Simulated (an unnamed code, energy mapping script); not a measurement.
# GdBr: energy mapping under PBE+U with a computed U, part 2 of 2

How strongly do the moments of GdBr couple under PBE+U with a computed U? The plan is to run several orders and fit a Heisenberg model.

PBE with U on Gd f by linear response, ortho-atomic projectors; plane waves, U on orthogonalised atomic orbitals unless named otherwise, collinear spin, no spin–orbit coupling.

So far. Step 8 (Compensated +−+− start in cell B (8 atoms)): The run ends antiferromagnetic, 153.98 meV a magnetic atom above the parallel order of its cell (energies taken at zero occupation width, not the printed F). Step 10 (Parallel start in cell C (8 atoms)): The run ends ferromagnetic. For each magnetic atom its energy differs from the parallel run of the first cell by 0.02 meV, an error that one common reference would have brought in.

## 11. Order 8: uncompensated +++−, cell C of 8 atoms

This order reverses 1.5 of the 3 neighbours at 3.61 Å, 0 of the 6 neighbours at 3.86 Å and 1.5 of the 3 neighbours at 5.29 Å, counted for an average magnetic atom.

File input.yaml:

```yaml
crystal:
  lattice:
    - [3.864205701, 0.0, 0.0]
    - [-1.932102851, 3.346500303, 0.0]
    - [0.0, 0.0, 20.14667624]
  atoms:
    - { symbol: Gd, position: [0.666666657, 0.333333323, 0.429705215], spin: 7.0 }
    - { symbol: Gd, position: [0.666666657, 0.333333323, 0.929705215], spin: 7.0 }
    - { symbol: Gd, position: [0.333333323, 0.666666657, 0.070294785], spin: 7.0 }
    - { symbol: Gd, position: [0.333333323, 0.666666657, 0.570294785], spin: -7.0 }
    - { symbol: Br, position: [0.666666657, 0.333333323, 0.16593256] }
    - { symbol: Br, position: [0.666666657, 0.333333323, 0.66593256] }
    - { symbol: Br, position: [0.333333323, 0.666666657, 0.33406744] }
    - { symbol: Br, position: [0.333333323, 0.666666657, 0.83406744] }
magnetization:
  spin_polarized: true
kpoints:
  mp_grid: { grid: [11, 11, 2] }
hamiltonian:
  xc: pbe
  hubbard:
    sites:
      - { species: Gd, l: f, u_eff: 4.55 }
      - { site: 0, l: f, u_eff: 4.55, starting_ns: [{ spin: up, occupation_matrix: gd1_major }, { spin: down, occupation_matrix: gd1_minor }] }
      - { site: 1, l: f, u_eff: 4.55, starting_ns: [{ spin: up, occupation_matrix: gd1_major }, { spin: down, occupation_matrix: gd1_minor }] }
      - { site: 2, l: f, u_eff: 4.55, starting_ns: [{ spin: up, occupation_matrix: gd2_major }, { spin: down, occupation_matrix: gd2_minor }] }
      - { site: 3, l: f, u_eff: 4.55, starting_ns: [{ spin: up, occupation_matrix: gd2_minor }, { spin: down, occupation_matrix: gd2_major }] }
    projectors: ortho-atomic
    occupation_matrices:
      gd1_major:
        matrix:
          - [0.999, 0.0, 0.0, 0.0, 0.0, 0.0, 0.0]
          - [0.0, 0.999, 0.0, 0.0, 0.0, 0.0, 0.0]
          - [0.0, 0.0, 0.999, 0.0, 0.0, 0.0, 0.0]
          - [0.0, 0.0, 0.0, 0.999, 0.0, 0.0, 0.0]
          - [0.0, 0.0, 0.0, 0.0, 0.999, 0.0, 0.0]
          - [0.0, 0.0, 0.0, 0.0, 0.0, 0.999, 0.0]
          - [0.0, 0.0, 0.0, 0.0, 0.0, 0.0, 0.999]
      gd1_minor:
        matrix:
          - [0.003, 0.0, 0.0, 0.0, 0.0, 0.0, -0.002]
          - [0.0, 0.002, 0.0, 0.0, 0.001, 0.0, 0.0]
          - [0.0, 0.0, 0.002, 0.001, 0.0, 0.0, 0.0]
          - [0.0, 0.0, 0.001, 0.004, 0.0, 0.0, 0.0]
          - [0.0, 0.001, 0.0, 0.0, 0.004, 0.0, 0.0]
          - [0.0, 0.0, 0.0, 0.0, 0.0, 0.001, 0.0]
          - [-0.002, 0.0, 0.0, 0.0, 0.0, 0.0, 0.003]
      gd2_major:
        matrix:
          - [0.999, 0.0, 0.0, 0.0, 0.0, 0.0, 0.0]
          - [0.0, 0.999, 0.0, 0.0, 0.0, 0.0, 0.0]
          - [0.0, 0.0, 0.999, 0.0, 0.0, 0.0, 0.0]
          - [0.0, 0.0, 0.0, 0.999, 0.0, 0.0, 0.0]
          - [0.0, 0.0, 0.0, 0.0, 0.999, 0.0, 0.0]
          - [0.0, 0.0, 0.0, 0.0, 0.0, 0.999, 0.0]
          - [0.0, 0.0, 0.0, 0.0, 0.0, 0.0, 0.999]
      gd2_minor:
        matrix:
          - [0.003, 0.0, 0.0, 0.0, 0.0, 0.0, -0.002]
          - [0.0, 0.002, 0.0, 0.0, 0.001, 0.0, 0.0]
          - [0.0, 0.0, 0.002, 0.001, 0.0, 0.0, 0.0]
          - [0.0, 0.0, 0.001, 0.004, 0.0, 0.0, 0.0]
          - [0.0, 0.001, 0.0, 0.0, 0.004, 0.0, 0.0]
          - [0.0, 0.0, 0.0, 0.0, 0.0, 0.001, 0.0]
          - [-0.002, 0.0, 0.0, 0.0, 0.0, 0.0, 0.003]
scf:
  occupations: { method: fermi_dirac, width: 0.05 }
output:
  eigenvalues: true
```

Launch:

```console
$ dft run input.yaml --threads 4 --pin off --max-ram 8192MiB --backend cpu --events-out ev --progress --plain --runs-dir out
```

It took 1.7 min on 4 threads of Arm Neoverse V2, shared host; peak memory 1.5 GiB.

The run ends ferrimagnetic, 37.17 meV a magnetic atom above the parallel order of its cell (energies taken at zero occupation width, not the printed F).

## 12. The fit

Each energy difference is a sum of couplings weighted by the pairs that the order reverses. A few near shells are fitted to the differences by least squares. Energies are those extrapolated to zero occupation width, not the free energies F.

The orders that converged (zero: parallel moments in the same cell):

```
                       order  atoms  energy (meV a magnetic atom)  moments (μB)  moments kept as typed  opposed neighbours at 3.61, 3.86, 5.29 Å
          parallel in cell A      4                          0.00          7.35                    yes                                   0, 0, 0
    compensated +− in cell A      4                         75.27          7.29                    yes                                   3, 0, 3
          parallel in cell B      8                          0.00          7.35                    yes                                   0, 0, 0
  compensated +−−+ in cell B      8                         77.92          7.26                    yes                                   1, 4, 3
  compensated +−+− in cell B      8                        153.98          7.15                    yes                                   2, 4, 0
          parallel in cell C      8                          0.00          7.35                    yes                                   0, 0, 0
uncompensated +++− in cell C      8                         37.17  7.29 to 7.35                    yes                               1.5, 0, 1.5
```

Couplings from the energies, with E = −Σ J e·e over ordered pairs:

```csv
pair,distance (Å),neighbours,J (meV)
Gd–Gd,3.61,3,18.9
Gd–Gd,3.86,6,9.80
Gd–Gd,5.29,3,-6.38
```

These orders cannot tell some unfitted shells from fitted ones: the value at 3.61 Å holds J(3.61) + 2 J(6.55) + 0.5 J(7.58), the value at 3.86 Å holds J(3.86) + J(6.69) and the value at 5.29 Å holds J(5.29) + 0.5 J(7.58); other unfitted shells add to the values wholly or in part. No temperature is drawn.

Limits of this fit: some orders are gapless and others have a gap; 1 of the orders did not finish or lost their signs.

## 13. What came out

| Item | Value |
| --- | --- |
| lowest order tried | parallel |
| largest fitted value (a combination of shells), Gd–Gd at 3.61 Å | 18.9 meV |

In words: Of the orders tried, GdBr prefers parallel moments under PBE+U (4.55 eV, computed). How the layers stack magnetically is not fixed by these couplings. The largest fitted value is 19 meV, at 3.61 Å. It is a combination of shells that these orders cannot split, so neither its size nor its sign can be laid on that pair alone. The orders also reverse pairs at 6.55 and 6.69 Å, which are not fitted, so the fitted values hold their part too. The 4 differences hold only 3 independent equations for a pair model, so the fit of 3 couplings has none to spare and its small miss tests the pair form alone. In the fitted orders moments change by up to 2.7 % against the parallel run of the same cell, so their size stays put. With a near shell that the orders cannot separate, no temperature is given. The fit is in doubt: some orders are gapless and others have a gap. The couplings are then rough, the small ones most of all.

[Logs and program files are shortened in this print: banners, set-up blocks, solver, clock and traceback lines can be left out without a mark of their own.]

[Logs are printed without paths, hosts, clocks, repeated set-up lines and the standing remarks that a program may print on its own settings, such as how far it seeks lower states.]

[Hosts, paths, dates, database ids (printed as entryN), source tags and the programs' standing remarks are cut or masked in the printed files.]

[Where a cell is said to come from a database of computed structures, the database is the Materials Project.]
